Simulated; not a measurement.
# Sn_Mg (0) in a 72-atom cell of MgF2 (P4_2/mnm), part 2 of 2

How does the lattice of MgF2 (P4_2/mnm) respond to Sn_Mg at charge 0, and which states lie at the filling edge? The model is a cell of 72 host atoms with 1 Mg taken out and 1 Sn put in.

Plane-wave PAW DFT, PBEsol; relaxation and single points of a defect supercell.

So far: The starting structure; Relaxation, PBEsol.

## Step 3: Single point on the relaxed structure

Level of this step: plane-wave PAW DFT, PBEsol; single point of a neutral defect supercell on the structure relaxed with PBEsol; PAW set soft_1.

The relaxed structure is kept and the sampling changed to a 2×2×2 shifted mesh. This run also reports how far each state near the gap is spread.

The sampling is now a 2×2×2 shifted mesh.

Input file q0.point/input.yaml:

```yaml
crystal:
  checkpoint: "../q0.relax.run"
  host: checkpoint
basis:
  ecutwfc: 420
  xc_grid: 2
hamiltonian:
  xc: pbesol
  pseudopotentials: { kind: paw, paw: { folder: soft_1 }, xc_functional: pbe }
kpoints:
  mp_grid: { grid: [2, 2, 2], shift: [0.5, 0.5, 0.5] }
scf:
  occupations: { method: fermi_dirac, width: 0.01 }
  max_iter: 80
output:
  forces: true
  eigenvalues: true
  charged_corrections:
    epsilon: [2.03, 2.03, 2.06]
    static_epsilon: [5.73, 5.73, 4.84]
    defect_position: [0.5, 0.5, 0.666667]
  eigenstates: { localisation: true }
  populations: true
  band_densities: [{ bands: [v1, v1] }, { bands: [c1, c1] }]
  write_density: true
  write_potential: true
  volumetric_format: npy
checkpoint:
  read: "../q0.relax.run"
  write: "../q0.point.run"
  compress: false
  write_wavefunctions: false
  write_every: 100000
```

Launch:

```console
dft run input.yaml --threads 8 --pin off --max-ram 15073MiB --backend cpu --events-out ev --progress --plain --runs-dir out
```

Numbers of over 12 decimals in the logs are rounded to 6 here.

Log:

```text
[...]
crystal.checkpoint: the structure is that of <dir>, a `relax` run, at its step 19: its result, under pbesol at a charge of 0 e; 72 atoms read, 0 with a starting moment; crystal.structure_sha256 for this input is
[...]
Crystal: 72 atoms, lattice volume = 791.292 Å³
Basis set: ecut = 420 eV, 15483 PW (Γ), exchange–correlation on 128×128×128 points (8 copies of the dense FFT grid, shifted against one another)
Bands: 362, of which v1, the nominal top of the filled ones, is band 290 counted from 1 (289 counted from 0)
Symmetry: 1 space group operations
[...]
k-points: 4 of 8 (time reversal used)
[...]
Stability of the state it starts from, as read at its close in the unpolarized treatment: not read negative (Ritz values of 1 − χ₀K, real part plus size of imaginary part, from 1.0 to 1.5, by its mixing steps under no symmetry)
[...]
iter 1 solved again at ethr=2.99e-8 eV; its pass at ethr=3.10e-3 eV (dr2=1.74e-4 eV) is discarded
[...]
SCF iter   3: F=-88463.233420 eV  HF=-88463.233420 eV  |F-HF|=9.46e-8  |Δ(HF+E_count)|=   3.98e-7  Δρ=4.82e-6  dr2=6.05e-8  ethr=1.72e-11  ⟨swp⟩=13.8  Hψ=10305  notcnv=0
SCF 1 converged in 3 iterations: F = -88463.233420 eV  dr2 = 6.05e-8
[...]
SCF converged after 3 iterations
Free energy (F): -88463.233420 eV
[...]
Internal energy: -88463.233420 eV  (E = F + TS)
E sigma→0 (E₀):  -88463.233420 eV
Fermi energy:    7.616361 eV
[...]
--- Forces (eV/Å), atoms counted from 1 ---
  atom   1  Mg     0.00009035    -0.00041866    -0.00028612
  atom   2  Mg     0.00035489     0.00013186    -0.00017743
  [... 12 atoms left out ...]
  atom  15  F      0.00008219    -0.00075899    -0.00024002
  [... 12 atoms left out ...]
  atom  28  F     -0.00050080     0.00026614    -0.00036037
  [... 4 atoms left out ...]
  atom  33  F      0.00028411     0.00033457     0.00000366
  atom  34  F      0.00057187     0.00128653     0.00009946
  [... 13 atoms left out ...]
  atom  48  F     -0.00046853    -0.00008267     0.00006968
  [... 5 atoms left out ...]
  atom  54  F     -0.00038790     0.00108555    -0.00021451
  [... 1 atom left out ...]
  atom  56  Mg     0.00040633    -0.00061874     0.00356839
  [... 5 atoms left out ...]
  atom  62  Mg     0.00036315    -0.00090843    -0.00339808
  [... 5 atoms left out ...]
  atom  68  Sn     0.00008682     0.00021781     0.00062915
  [... 2 atoms left out ...]
  atom  71  F     -0.00036336    -0.00040246    -0.00044262
  [... 1 atom left out ...]
  max |Σ_I F_I| component: 1.45e-5 eV/Å
--- Band table (eV) ---
[...]
[... further k-points left out ...]
--- Löwdin populations: 72 sites ---
  site symbol       q [e]
     0     Mg      8.3445
     1     Mg      8.3437
  [... 12 atoms left out ...]
    14      F      7.6769
  [... 12 atoms left out ...]
    27      F      7.6870
  [... 4 atoms left out ...]
    32      F      7.7658
    33      F      7.6870
  [... 13 atoms left out ...]
    47      F      7.6843
  [... 5 atoms left out ...]
    53      F      7.6844
  [... 1 atom left out ...]
    55     Mg      8.3487
  [... 5 atoms left out ...]
    61     Mg      8.3487
  [... 5 atoms left out ...]
    67     Sn     12.9400
  [... 2 atoms left out ...]
    70      F      7.6770
  [... 1 atom left out ...]
  spilling = 0.004222 (of n_electrons = 580.000000)
--- Band densities, each state counted as filled ---
  window                                       electrons  max residual (eV)  cut levels
  bands: [v1, v1]                               2.000000             1.0e-9           0
  bands: [c1, c1]                               2.000000             1.7e-4           0
```

Run time: 22 s. Hardware: 8 threads of Intel Xeon at 2.60GHz (Ice Lake), shared host; peak memory 5.3 GiB; 2.8 min of CPU time.

Under PBEsol at a 2×2×2 shifted mesh the largest force component on this structure is 0.00 eV/Å.

From eigenstates.tsv, first k-point; energies on the run's zero. The participation number counts the atoms that a state is spread over, of 72; bands count from 0.

```
spin  band  energy (eV)  occupation  participation  largest share on  share
both   284        2.129        2.00           28.3               F27   0.09
both   285        2.165        2.00           24.3                F9   0.09
both   286        2.203        2.00           19.6               F29   0.10
both   287        2.233        2.00           21.4               F23   0.09
both   288        2.404        2.00           31.2               F24   0.06
both   289        5.359        2.00            5.0              Sn68   0.39
both   290       10.033        0.00           17.7              Sn68   0.20
both   291       10.043        0.00           15.5              Sn68   0.22
both   292       10.595        0.00           12.2              Sn68   0.23
both   293       10.984        0.00            9.7              Sn68   0.27
both   294       11.525        0.00           52.1              Sn68   0.05
```

Under PBEsol at the first k-point of a 2×2×2 shifted mesh, the highest filled state is spread over 5 of 72 atoms, and the lowest empty one, 4.67 eV above it, is spread over 18 of 72 atoms.

Valence electrons by atom (Löwdin), nearest atoms first, with the excess over far atoms of the same element, which can also hold differences between inequivalent host sites (the log counts sites from 0):

```
atom  distance from the centre (Å)  electrons  excess
Sn68                          0.21     12.940       -
 F54                          2.18      7.684  -0.092
 F48                          2.18      7.684  -0.092
 F15                          2.21      7.677  -0.100
 F71                          2.21      7.677  -0.099
 F34                          2.42      7.687  -0.089
 F28                          2.42      7.687  -0.089
Mg56                          3.14      8.349   0.004
```

Smooth density of the highest filled band in the ab plane at fractional z = 0.667, through the centre, with atoms of Mg and F and Sn within 0.45 Å of it.

Ten even steps from '_' (-0.07 Å⁻³) to '@' (0.54 Å⁻³), each cell a mean:
```
....................................................
....................................................
....................................................
....................................................
....................................................
....................................................
....................................::..............
................................--==++::............
....................::::::::....==%%::..............
..................::--------::....::................
..................::--::....::::....................
..................::--::____::::....................
....................::::....::::....................
......................::::::::......................
................::--................................
................--@@--..............................
..............::==--................................
................::::................................
....................................................
....................................................
....................................................
....................................................
....................................................
....................................................
```
Columns run along a (9.3 Å), rows up along b (9.3 Å). Atoms in or near the plane, at fractional coordinates: Mg at (0.00, 0.00), F at (0.34, 0.32), F at (0.15, 0.15), Mg at (0.00, 0.50), F at (0.35, 0.84), F at (0.16, 0.65), Mg at (0.50, 0.00), F at (0.85, 0.35), F at (0.65, 0.15), Sn at (0.48, 0.52), F at (0.85, 0.85), F at (0.68, 0.66).

Smooth density of the lowest empty band in the ab plane at fractional z = 0.667, through the centre, with atoms of Mg and F and Sn within 0.45 Å of it.

Values in units of 1e-2 Å⁻³, 13 rows by 16 columns, each cell a mean:
```
0.1 0.2 0.2 0.2 0.2 0.3 0.2 0.1 0.2 0.3 0.3 0.2 0.1 0.1 0.1 0.1
0.2 0.2 0.2 0.2 0.2 1.4 0.8 0.1 0.3 0.2 0.2 0.2 0.1 1.0 0.4 0.1
0.2 0.2 0.2 0.2 0.1 2.4 1.5 0.3 0.4 0.2 0.2 0.2 0.1 0.2 0.1 0.1
0.2 0.2 0.3 0.2 0.4 1.0 2.0 2.3 1.3 0.2 1.3 0.8 0.1 0.1 0.1 0.2
0.2 0.4 2.6 2.3 0.9 4.2 8.1 7.7 3.1 0.4 2.6 4.1 0.2 0.1 0.2 0.2
0.2 0.1 0.2 0.2 1.6 6.1 9.3 5.0 1.7 1.6 1.0 0.4 0.1 0.2 0.2 0.2
0.2 0.2 0.2 0.4 1.1 3.0 2.7 2.8 4.9 8.0 4.3 1.3 0.4 0.2 0.2 0.2
0.3 0.2 0.2 0.2 0.2 0.4 0.4 3.4 9.0 9.0 4.1 1.4 0.3 0.5 0.1 0.2
0.3 0.2 0.2 0.2 0.9 4.1 2.2 1.4 3.5 3.2 1.9 0.9 0.3 2.6 0.2 0.2
0.2 0.1 0.1 0.1 0.2 1.1 0.9 0.3 0.8 0.7 0.4 0.3 0.2 0.1 0.1 0.3
0.2 0.2 0.8 0.1 0.1 0.1 0.1 0.2 0.2 0.3 2.4 0.5 0.2 0.3 0.3 0.3
0.1 0.1 0.5 0.1 0.1 0.2 0.2 0.2 0.2 0.1 0.4 0.1 0.2 0.3 0.3 0.3
0.1 0.1 0.1 0.1 0.2 0.2 0.2 0.2 0.2 0.2 0.3 0.3 0.3 0.3 0.3 0.1
```
Columns run along a (9.3 Å), rows up along b (9.3 Å). Atoms in or near the plane, at fractional coordinates: Mg at (0.00, 0.00), F at (0.34, 0.32), F at (0.15, 0.15), Mg at (0.00, 0.50), F at (0.35, 0.84), F at (0.16, 0.65), Mg at (0.50, 0.00), F at (0.85, 0.35), F at (0.65, 0.15), Sn at (0.48, 0.52), F at (0.85, 0.85), F at (0.68, 0.66).

Electrostatic potential energy in the ab plane at fractional z = 0.667, through the centre, with atoms of Mg and F and Sn within 0.45 Å of it. With pseudopotentials it is smooth inside the atoms' cores, unlike the true potential.

Values in eV, 13 rows by 16 columns, each cell a mean:
```
-31  -3   8  10  11   7   2 -26 -34  -6   8  10  10   4   0 -25
  5   8   9  10   2 -29 -19   4   4   7   9  10   1 -33 -24   5
 10  10   9   8   2 -23 -11   9  10  10  10   9   5 -15  -7  10
 11   7  -8   0   8   9   9  10  10   9  -8 -11   7   9  10  11
  7  -5 -37 -20   9   8   5  -1   0   3 -30 -31   5  10   9   8
-23  -2  -3   6  10   6 -11 -10 -13  -8   3   5  11  10   5 -15
-46 -13   7  10  10   6 -15  -1  -6 -12   7  10  11   9   1 -39
-12   3   9  10   9   1  -1 -10  -9   3   9  10   7 -11  -5  -6
  9   9  10   9  -6 -37 -18   8   9   9   9   9  -3 -36 -22   9
 11  10   8   8   3 -13   0  11  11  10   7   7   7   1   6  11
 10  -6 -31  -8   8   9  10  10  10  -4 -32 -13   8   9  10   9
 -2  -7 -26  -3  10  10   7   2  -1  -4 -23  -5  10   9   7  -1
-43  -8   7  10  11   9   1 -34 -42 -10   7  10  11   9   0 -38
```
Columns run along a (9.3 Å; values clipped at the 3rd and 97th percentile), rows up along b (9.3 Å). Atoms in or near the plane, at fractional coordinates: Mg at (0.00, 0.00), F at (0.34, 0.32), F at (0.15, 0.15), Mg at (0.00, 0.50), F at (0.35, 0.84), F at (0.16, 0.65), Mg at (0.50, 0.00), F at (0.85, 0.35), F at (0.65, 0.15), Sn at (0.48, 0.52), F at (0.85, 0.85), F at (0.68, 0.66).

From the caveats of place-levels on the PBEsol run of this state at a 2×2×2 shifted mesh, each cut to its opening words:

- charge 0: its alignment with the host at atomic sites is doubtful: the mean over the far sites moves by +0.0638 eV from their farther parts to their nearer, more than [...]
- charge 0: its displacements don't fall off away from the defect: farther atoms stand 0.024 Å off the host's places

## Step 4: Results

| Item | Value |
| --- | --- |
| charge | 0 |
| total moment | none, the run has no spin polarisation |
| energy gained in the first finished relaxation of this state as set up | 3.93 eV, from the randomly displaced start |
| largest displacement from the ideal sites | 0.43 Å |
| neighbours of Sn68 | F 2.24, F 2.24, F 2.30, F 2.30, F 2.32, F 2.32 Å |
| move of Sn68 off its site | 0.21 Å |
| highest filled state at the first k-point | spread over 5 of 72 atoms |
| lowest empty state at the first k-point | 4.67 eV above it, spread over 18 of 72 atoms |

What this shows: At charge 0 the cell relaxes by 3.93 eV from its start (a figure that depends in part on that start) in its first finished relaxation; after the last one (PBEsol) atoms stand up to 0.43 Å from the ideal sites; at the first k-point the highest filled state is spread over 5 of 72 atoms and the lowest empty one lies 4.67 eV above it. place-levels (PBEsol) holds charge 0 at 0 μB, and puts (+1/0) at 2.86 eV and (0/−1) at 7.33 eV (with band filling) above the valence top, with a gap of 6.89 eV. The energy fell by 3.931 eV from the randomly displaced start; against the sites as typed, F28 ends farthest off, by 0.43 Å, once the mean shift is taken out. Limits: PBEsol makes the gap too small and tends to spread out bound carriers; spin–orbit coupling, which can matter with heavy atoms, is left out.

[Logs are printed without paths, hosts, clocks, repeated set-up lines and the standing remarks that a program may print on its own settings, such as how far it seeks lower states.]

[Hosts, paths, dates, database ids (printed as entryN), source tags and the programs' standing remarks are cut or masked in the printed files.]

[A defect's name tells the site on which it was built; relaxed atoms can leave that site.]

[For some hosts the program warned that the k-mesh of the response run may be too coarse for force constants and the static dielectric constant; such warnings are not shown here.]
